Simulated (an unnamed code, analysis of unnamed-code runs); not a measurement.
# MgF2 (P4_2/mnm): V_F (F centre), q = 0, part 2 of 2

One charge state (0) of a vacancy in MgF2 (P4_2/mnm), run in a cell of 96 host atoms with 1 F taken out.

unnamed code; plane-wave PAW DFT, PBEsol; relaxation and single points of a defect supercell.

So far: Starting point; Relaxation, PBEsol.

### Step 3. Levels and charges at this geometry

Level of this step: plane-wave PAW DFT, PBEsol; single point of a neutral defect supercell on the structure relaxed with PBEsol (unnamed code).

This run also reports how far each state near the gap is spread, and the spin density at the nuclei.

Contents of q0_M1.point/input.yaml:

```yaml
crystal:
  checkpoint: "../q0_M1.relax_smeared.run"
  host: checkpoint
basis:
  ecutwfc: 420
  xc_grid: 2
hamiltonian:
  xc: pbesol
kpoints:
  mp_grid: { grid: [1, 1, 1] }
magnetization:
  spin_polarized: true
  initial_magnetization: 1
  spin_locking: { lock_magnetization: hard }
scf:
  occupations: { method: fermi_dirac, width: 0.01 }
  max_iter: 80
output:
  forces: true
  eigenvalues: true
  charged_corrections:
    epsilon: [2.03, 2.03, 2.06]
    static_epsilon: [5.72, 5.72, 4.84]
    defect_position: [0.5, 0.5, 0.34831]
  eigenstates: { localisation: true }
  populations: true
  efg: {}
  band_densities: [{ bands: [v1, v1] }, { bands: [c1, c1] }]
  write_density: true
  write_potential: true
  volumetric_format: npy
  elf: true
checkpoint:
  read: "../q0_M1.relax_smeared.run"
  write: "../q0_M1.point.run"
  compress: false
  write_wavefunctions: false
  write_every: 100000
```

Command:

```sh
$ dft run input.yaml --threads 4 --pin off --max-ram 14131MiB --backend cpu --events-out ev --progress --plain --runs-dir out
```

Numbers of over 12 decimals in the logs are rounded to 6 here.

The program printed:

```text
[...]
crystal.checkpoint: the structure is that of <dir>, a `relax` run, at its step 5: its result, under pbesol at a charge of 0 e; 95 atoms read, 0 with a starting moment; crystal.structure_sha256 for this input is
[...]
Crystal: 95 atoms, lattice volume = 1054.224 Å³
Basis set: ecut = 420 eV, 20585 PW (Γ), exchange–correlation on 150×150×180 points (8 copies of the dense FFT grid, shifted against one another)
Bands: 476, of which v1, the nominal top of the filled ones, is band 381 counted from 1 (380 counted from 0)
Symmetry: 1 space group operations
[...]
k-points: 1
[...]
Stability of the state it starts from, as read at its close in the collinear treatment: not read negative (Ritz values of 1 − χ₀K, real part plus size of imaginary part, from 1.0 to 1.2, by its mixing steps under no symmetry); [...]
Starting moments: Σ|m| = 1 μB on 95 of 95 sites; this step starts from the density that it was given
[...]
SCF iter   1: F=—  HF=-111769.821329 eV  |F-HF|=—  |Δ(HF+E_count)|=         —  Δρ=4.67e-7 (↑4.67e-7 ↓4.65e-7)  dr2=8.38e-9  dr2_m=2.49e-11  M=1.000 μB ∫|m|=1.015 μB  β_m=0.30  ethr=3.48e-12  ⟨swp⟩=4.5  Hψ=2328  notcnv=0
[...]
SCF iter   2: F=-111769.821329 eV  HF=-111769.821329 eV  |F-HF|=2.44e-9  |Δ(HF+E_count)|=   1.40e-9  Δρ=3.09e-7 (↑3.07e-7 ↓3.09e-7)  dr2=4.47e-9  dr2_m=1.60e-11  M=1.000 μB ∫|m|=1.015 μB  ethr=1.10e-12  ⟨swp⟩=5.0  Hψ=3748  notcnv=0
SCF 1 converged in 2 iterations: F = -111769.821329 eV  dr2 = 4.47e-9
[...]
SCF converged after 2 iterations
[...]
Magnetization: 1.0000 μB (381.0000 up, 380.0000 down)
Absolute magnetization: 1.0152 μB (∫|ρ↑−ρ↓|, with the PAW one-centre terms)
[...]
Per-site moments (μB) at R_I (Å): [(0.000132138, 0.820754), (0.000146389, 0.820026), (0.00016666, 0.821279), [... 92 left out ...]
Free energy (F): -111769.821329 eV
[...]
Internal energy: -111769.821329 eV  (E = F + TS)
E sigma→0 (E₀):  -111769.821329 eV
Fermi energy:    7.921994 (↑ 8.342617, ↓ 5.363291) eV
[...]
--- Forces (eV/Å), atoms counted from 1 ---
  atom   1  Mg     0.00101565     0.00062870    -0.00011228
  atom   2  Mg    -0.00112581    -0.00062043    -0.00090021
  [... 1 atom left out ...]
  atom   4  Mg    -0.00494837    -0.00552573    -0.00910705
  [... 17 atoms left out ...]
  atom  22  F     -0.00212572     0.00044993     0.00280410
  [... 1 atom left out ...]
  atom  24  F      0.00026993    -0.00172053     0.00244839
  [... 32 atoms left out ...]
  atom  57  F      0.00278682    -0.00139527     0.00236641
  atom  58  F      0.00334816    -0.00213209    -0.00211099
  [... 16 atoms left out ...]
  atom  75  Mg    -0.00446060    -0.00611209     0.00970729
  [... 1 atom left out ...]
  atom  77  F      0.00385312     0.00419320    -0.00000258
  [... 2 atoms left out ...]
  atom  80  F     -0.00222767     0.00026920    -0.00260864
  [... 1 atom left out ...]
  atom  82  F      0.00036595    -0.00192073    -0.00224653
  [... 1 atom left out ...]
  atom  84  Mg     0.00707033     0.00775645    -0.00058142
  [... 11 atoms left out ...]
  max |Σ_I F_I| component: 1.28e-5 eV/Å
--- PAW observables at the nuclei: V_zz in 10²¹ V/m², potentials from the cell's mean, atoms counted from 1 ---
  [... 6 lines on atoms farther from the defect left out ...]
  atom   4  Mg V_zz =    +1.195080   η = 0.1051   by run symmetry: allowed
            electrostatic potential = -1099.905854 V   contact ρ = 7761.587220 e/Å³   contact ρ_s (e/Å³): all electrons +1.228183, valence +1.219142
  [... 34 lines on atoms farther from the defect left out ...]
  atom  22  F  V_zz =    -4.804971   η = 0.3360   by run symmetry: allowed
[...]
atom  24  F  V_zz =    -4.804815   η = 0.3362   by run symmetry: allowed
[...]
atom  57  F  V_zz =    -4.972798   η = 0.3746   by run symmetry: allowed
[...]
atom  58  F  V_zz =    -4.972263   η = 0.3744   by run symmetry: allowed
[...]
atom  75  Mg V_zz =    +1.195342   η = 0.1049   by run symmetry: allowed
[...]
atom  77  F  V_zz =    -5.475250   η = 0.5073   by run symmetry: allowed
[...]
atom  80  F  V_zz =    -4.804654   η = 0.3360   by run symmetry: allowed
[...]
atom  82  F  V_zz =    -4.804505   η = 0.3364   by run symmetry: allowed
[...]
atom  84  Mg V_zz =    -0.973276   η = 0.6514   by run symmetry: allowed
[...]
--- Band table (eV) ---
[...]
--- Löwdin populations: 95 sites ---
  site symbol       q [e]    m [muB]
     0     Mg      8.3518     0.0014
     1     Mg      8.3506     0.0003
  [... 1 atom left out ...]
     3     Mg      8.4958     0.1750
  [... 17 atoms left out ...]
    21      F      7.7746     0.0090
  [... 1 atom left out ...]
    23      F      7.7746     0.0090
  [... 32 atoms left out ...]
    56      F      7.7749     0.0086
    57      F      7.7749     0.0086
  [... 16 atoms left out ...]
    74     Mg      8.4958     0.1751
  [... 1 atom left out ...]
    76      F      7.7748     0.0176
  [... 2 atoms left out ...]
    79      F      7.7746     0.0090
  [... 1 atom left out ...]
    81      F      7.7746     0.0090
  [... 1 atom left out ...]
    83     Mg      8.5095     0.1917
  [... 11 atoms left out ...]
  spilling = 0.004692 (of n_electrons = 761.000000)
--- Band densities, each state counted as filled ---
  window                                       electrons  max residual (eV)  cut levels
  bands: [v1, v1]                    1.000000 + 1.000000             6.3e-5           0
  bands: [c1, c1]                    1.000000 + 1.000000             6.2e-5           0
```

Elapsed: 34 s, on 4 threads of Arm Neoverse V1, shared host; peak memory 2.6 GiB.

From eigenstates.tsv, first k-point; energies on the run's zero. The participation number counts the atoms that a state is spread over, of 95; bands count from 0.

```tsv
spin	band	energy (eV)	occupation	participation	largest share on	share
down	374	1.847	1.00	28.1	F56	0.07
down	375	1.851	1.00	24.0	F78	0.09
down	376	1.853	1.00	23.2	F7	0.12
down	377	1.861	1.00	45.6	F47	0.04
down	378	1.867	1.00	56.0	F90	0.04
down	379	2.178	1.00	61.9	F5	0.02
down	380	8.549	0.00	23.6	Mg84	0.11
down	381	9.783	0.00	36.5	Mg84	0.08
down	382	11.320	0.00	43.2	Mg84	0.06
down	383	11.367	0.00	50.2	F30	0.05
down	384	11.448	0.00	33.1	F20	0.07
up	375	1.849	1.00	23.9	F8	0.08
up	376	1.852	1.00	23.0	F7	0.12
up	377	1.859	1.00	45.1	F47	0.04
up	378	1.865	1.00	56.3	F90	0.04
up	379	2.175	1.00	61.6	F5	0.02
up	380	7.295	1.00	8.4	Mg84	0.20
up	381	9.390	0.00	88.7	Mg84	0.02
up	382	11.180	0.00	23.2	Mg4	0.10
up	383	11.182	0.00	31.9	Mg84	0.09
up	384	11.236	0.00	40.7	F30	0.06
up	385	11.478	0.00	61.5	F32	0.03
```

Under PBEsol at the zone centre alone, the highest filled state is spin up, spread over 8 of 95 atoms, and the lowest empty one, 1.25 eV above it, is spin down, spread over 24 of 95 atoms.

Valence electrons by atom (Löwdin), nearest atoms first, with the excess over far atoms of the same element, which can also hold differences between inequivalent host sites (the log counts sites from 0):

```tsv
atom	distance from the centre (Å)	electrons	excess
Mg84	2.00	8.510	0.158
Mg75	2.02	8.496	0.145
Mg4	2.02	8.496	0.145
F77	2.55	7.775	0.002
F82	2.81	7.775	0.002
F24	2.81	7.775	0.002
F80	2.82	7.775	0.002
F22	2.82	7.775	0.002
```

The atoms' spheres hold 0.17 of the 1 μB, none over 0.02 μB.

Isotropic hyperfine couplings from the contact spin densities (Fermi contact term with core polarisation, no dipolar part), the largest:

```tsv
atom	isotope	distance from the centre (Å)	contact spin density (e/Å³)	A (MHz)
F77	19F	2.55	0.643	401.1
F36	19F	2.83	0.359	223.8
F58	19F	2.82	0.359	223.7
F57	19F	2.82	0.359	223.7
F35	19F	2.83	0.359	223.7
F82	19F	2.81	0.344	214.5
F24	19F	2.81	0.344	214.5
F80	19F	2.82	0.344	214.5
F22	19F	2.82	0.344	214.4
F79	19F	3.08	0.225	140.5
```

Spin density in the ac plane at fractional y = 0.500, through the centre, with atoms of F and Mg within 0.45 Å of it.

Ten even steps from '0' (-0.02 × 1e-2 e/Å³) to '9' (8.71 × 1e-2 e/Å³), each cell a mean:
```
0000000000000000000000000000000
0000000000000000000000000000000
0000000000000000000000000000000
0000000000000000000000000000000
0000000000000000000000000000000
0000000000000000000000000000000
0000000000000000000000000000000
0000000000000000000000000000000
0000000000000000000000000000000
0000000012000000000000000000000
0000000000000000000000000000000
0000000000001001000000000000000
0000000000123331000000000000000
0000000000134666420000000000000
0000000210135789853101100000000
0000000000024799975210000000000
0000000000002478986420000000000
0000000000000124676421000000000
0000000000000000133321000000000
0000000000000028300100000000000
0000000000000001200000021000000
0000000000000000000000000000000
0000000000000000000000000000000
0000000000000000000000000000000
```
Columns run along a (11.1 Å), rows up along c (13.1 Å). Atoms in or near the plane, at fractional coordinates: F at (0.28, 0.13), F at (0.28, 0.62), Mg at (0.00, 0.00), F at (0.00, 0.15), F at (0.00, 0.35), F at (0.22, 0.38), Mg at (0.00, 0.50), F at (0.00, 0.65), F at (0.00, 0.85), F at (0.22, 0.88), F at (0.78, 0.12), F at (0.78, 0.63), Mg at (0.50, 0.00), F at (0.50, 0.15) and more.

Valence density in the ac plane at fractional y = 0.500, through the centre, with atoms of F and Mg within 0.45 Å of it. It is the smooth field of the valence electrons, not physical close to the nuclei.

Ten steps, logarithmic in the rise over the least value, from '0' (0 e/Å³) to '9' (22 e/Å³), each cell a mean:
```
8841121000000037862122100000016
2321356520001222321246531000122
5310147752001466420136774101356
8631014553101368752002554200147
6641000121100025653100012100013
1221000000000111221000000000011
2100000000001343100000000001233
7410012321001477520002332000257
8741013675200258852002566410147
4531001477521014542100367641012
4111000134431355211000024432145
9610000000111389840000000111169
8741221000000037862122100000016
2321356520000001221246531000122
5310147752000000000136774101356
8631014553100000000002564200157
6641000111100000000000012100013
1221000000000110000000000000011
2100000000001343100000000001233
7410012321001477631002332000257
8741013675200257852002566410137
4531001477521013542100367641012
4211000134421355211000024432145
9610000000111389840000000111169
```
Columns run along a (11.1 Å), rows up along c (13.1 Å). Atoms in or near the plane, at fractional coordinates: F at (0.28, 0.13), F at (0.28, 0.62), Mg at (0.00, 0.00), F at (0.00, 0.15), F at (0.00, 0.35), F at (0.22, 0.38), Mg at (0.00, 0.50), F at (0.00, 0.65), F at (0.00, 0.85), F at (0.22, 0.88), F at (0.78, 0.12), F at (0.78, 0.63), Mg at (0.50, 0.00), F at (0.50, 0.15) and more.

Electrostatic potential energy in the ac plane at fractional y = 0.500, through the centre, with atoms of F and Mg within 0.45 Å of it. With pseudopotentials it is smooth inside the atoms' cores, unlike the true potential.

Ten even steps from '_' (-41 eV) to '@' (11 eV), each cell a mean:
```
____==%%@@@@@@@@@@@@@@@@@@%%++..__..**%%@@@@@@@@@@@@@@@@@@##--
**++**%%%%==--**@@@@@@@@@@@@%%##**++##%%**--==##@@@@@@@@@@%%##
==##%%@@@@++..__==%%@@@@@@**::--**%%%%@@%%--__::**@@@@@@%%==::
__::%%@@@@@@##====##@@%%@@%%--____++@@@@@@@@**--++%%%%@@@@++..
----**@@@@@@@@@@@@@@@@%%%%%%%%++--==%%@@@@@@@@@@@@@@@@%%%%@@##
@@%%@@@@@@@@@@@@@@@@@@@@@@%%@@@@@@%%@@@@@@@@@@@@@@@@@@@@@@@@@@
%%@@%%%%@@@@@@@@@@@@@@@@@@%%##%%@@@@%%%%@@@@@@@@@@@@@@@@@@####
::**%%%%%%@@@@%%@@@@@@@@@@**....==%%%%%%%%@@%%%%@@@@@@@@%%--..
__..##@@@@@@##::..==%%@@@@%%==____==%%@@@@@@++..::**@@@@@@##::
++++##@@@@@@@@**::..==%%%%%%%%##++++@@@@@@@@%%==....##%%%%%%##
++%%@@@@@@@@@@@@%%****%%##++::--##%%@@@@@@@@@@@@##**##%%**----
__::##@@@@@@@@@@@@@@@@@@%%++______++%%@@@@@@@@@@@@@@@@@@##::__
____==%%@@@@@@@@@@@@@@@@@@%%++..__..**%%@@@@@@@@@@@@@@@@@@##--
**++**%%%%==--**@@@@@@@@@@@@%%##**++##%%**--==%%@@@@@@@@@@%%##
==##%%@@@@++..__==%%@@@@@@@@@@@@@@%%%%@@%%--__::**@@@@@@%%==::
__::%%@@@@@@##====##@@%%@@@@@@@@@@@@@@@@@@%%++--++%%%%@@@@++__
----**@@@@@@@@@@@@@@@@%%%%%%@@@@@@@@@@@@@@@@@@@@@@@@@@%%%%@@##
@@%%@@@@@@@@@@@@@@@@@@@@@@@@@@@@@@@@@@@@@@@@@@@@@@@@@@@@@@@@@@
%%@@%%%%@@@@@@@@@@@@@@@@@@%%**%%@@@@%%%%@@@@@@@@@@@@@@@@@@####
::**%%%%%%@@%%%%%%@@@@@@@@**....==%%%%%%%%@@%%%%@@@@@@@@@@--..
__..##@@@@@@##::..==%%@@@@@@++..__==%%@@@@@@++..::**@@@@@@##::
++==##@@@@@@@@**::..==%%%%%%%%##++**@@@@@@@@%%==....##%%%%%%##
++%%@@@@@@@@@@@@%%****%%##++::--##%%@@@@@@@@@@@@##**##%%**----
__::##@@@@@@@@@@@@@@@@@@%%++______++%%@@@@@@@@@@@@@@@@@@##::__
```
Columns run along a (11.1 Å; values clipped at the 3rd and 97th percentile), rows up along c (13.1 Å). Atoms in or near the plane, at fractional coordinates: F at (0.28, 0.13), F at (0.28, 0.62), Mg at (0.00, 0.00), F at (0.00, 0.15), F at (0.00, 0.35), F at (0.22, 0.38), Mg at (0.00, 0.50), F at (0.00, 0.65), F at (0.00, 0.85), F at (0.22, 0.88), F at (0.78, 0.12), F at (0.78, 0.63), Mg at (0.50, 0.00), F at (0.50, 0.15) and more.

From the caveats of place-levels on the PBEsol run of this state at the zone centre alone, each cut to its opening words:

- charge 0 (1 μB): its only k-point is the zone centre, where a defect's energies can be off by tenths of an eV or more

### Step 4. Outcome

| Quantity | Value |
| --- | --- |
| charge | 0 |
| total moment | 1.00 μB, locked in the input |
| energy gained in the first finished relaxation of this state as set up | 1.06 eV, from the randomly displaced start |
| largest displacement from the ideal sites | 0.03 Å |
| atoms nearest to the centre | Mg 2.00, Mg 2.02, Mg 2.02, F 2.55, F 2.81, F 2.81, F 2.82, F 2.82, F 2.82, F 2.82, F 2.83, F 2.83 Å |
| highest filled state at the first k-point | spin up, spread over 8 of 95 atoms |
| lowest empty state at the first k-point | 1.25 eV above it, spin down, spread over 24 of 95 atoms |
| largest contact hyperfine coupling | 401 MHz (19F, F77) |

**Reading.** At charge 0 the cell relaxes by 1.06 eV from its start (a figure that depends in part on that start) in its first finished relaxation; after the last one (PBEsol) atoms stand up to 0.03 Å from the ideal sites; at the first k-point the highest filled state is spread over 8 of 95 atoms and the lowest empty one lies 1.25 eV above it. place-levels (PBEsol) holds charge 0 at 1 μB. The energy fell by 1.056 eV from the randomly displaced start; against the sites as typed, F77 ends farthest off, by 0.03 Å, once the mean shift is taken out. Limits: sampling at the zone centre alone can move energies of charged and open-shell states by tenths of an eV or more in cells of this size; PBEsol makes the gap too small and tends to spread out bound carriers.

[Logs are printed without paths, hosts, clocks, repeated set-up lines and the standing remarks that a program may print on its own settings, such as how far it seeks lower states.]

[Hosts, paths, dates, database ids (printed as entryN), source tags and the programs' standing remarks are cut or masked in the printed files.]

[A defect's name tells the site on which it was built; relaxed atoms can leave that site.]

[For some hosts the program warned that the k-mesh of the response run may be too coarse for force constants and the static dielectric constant; such warnings are not shown here.]
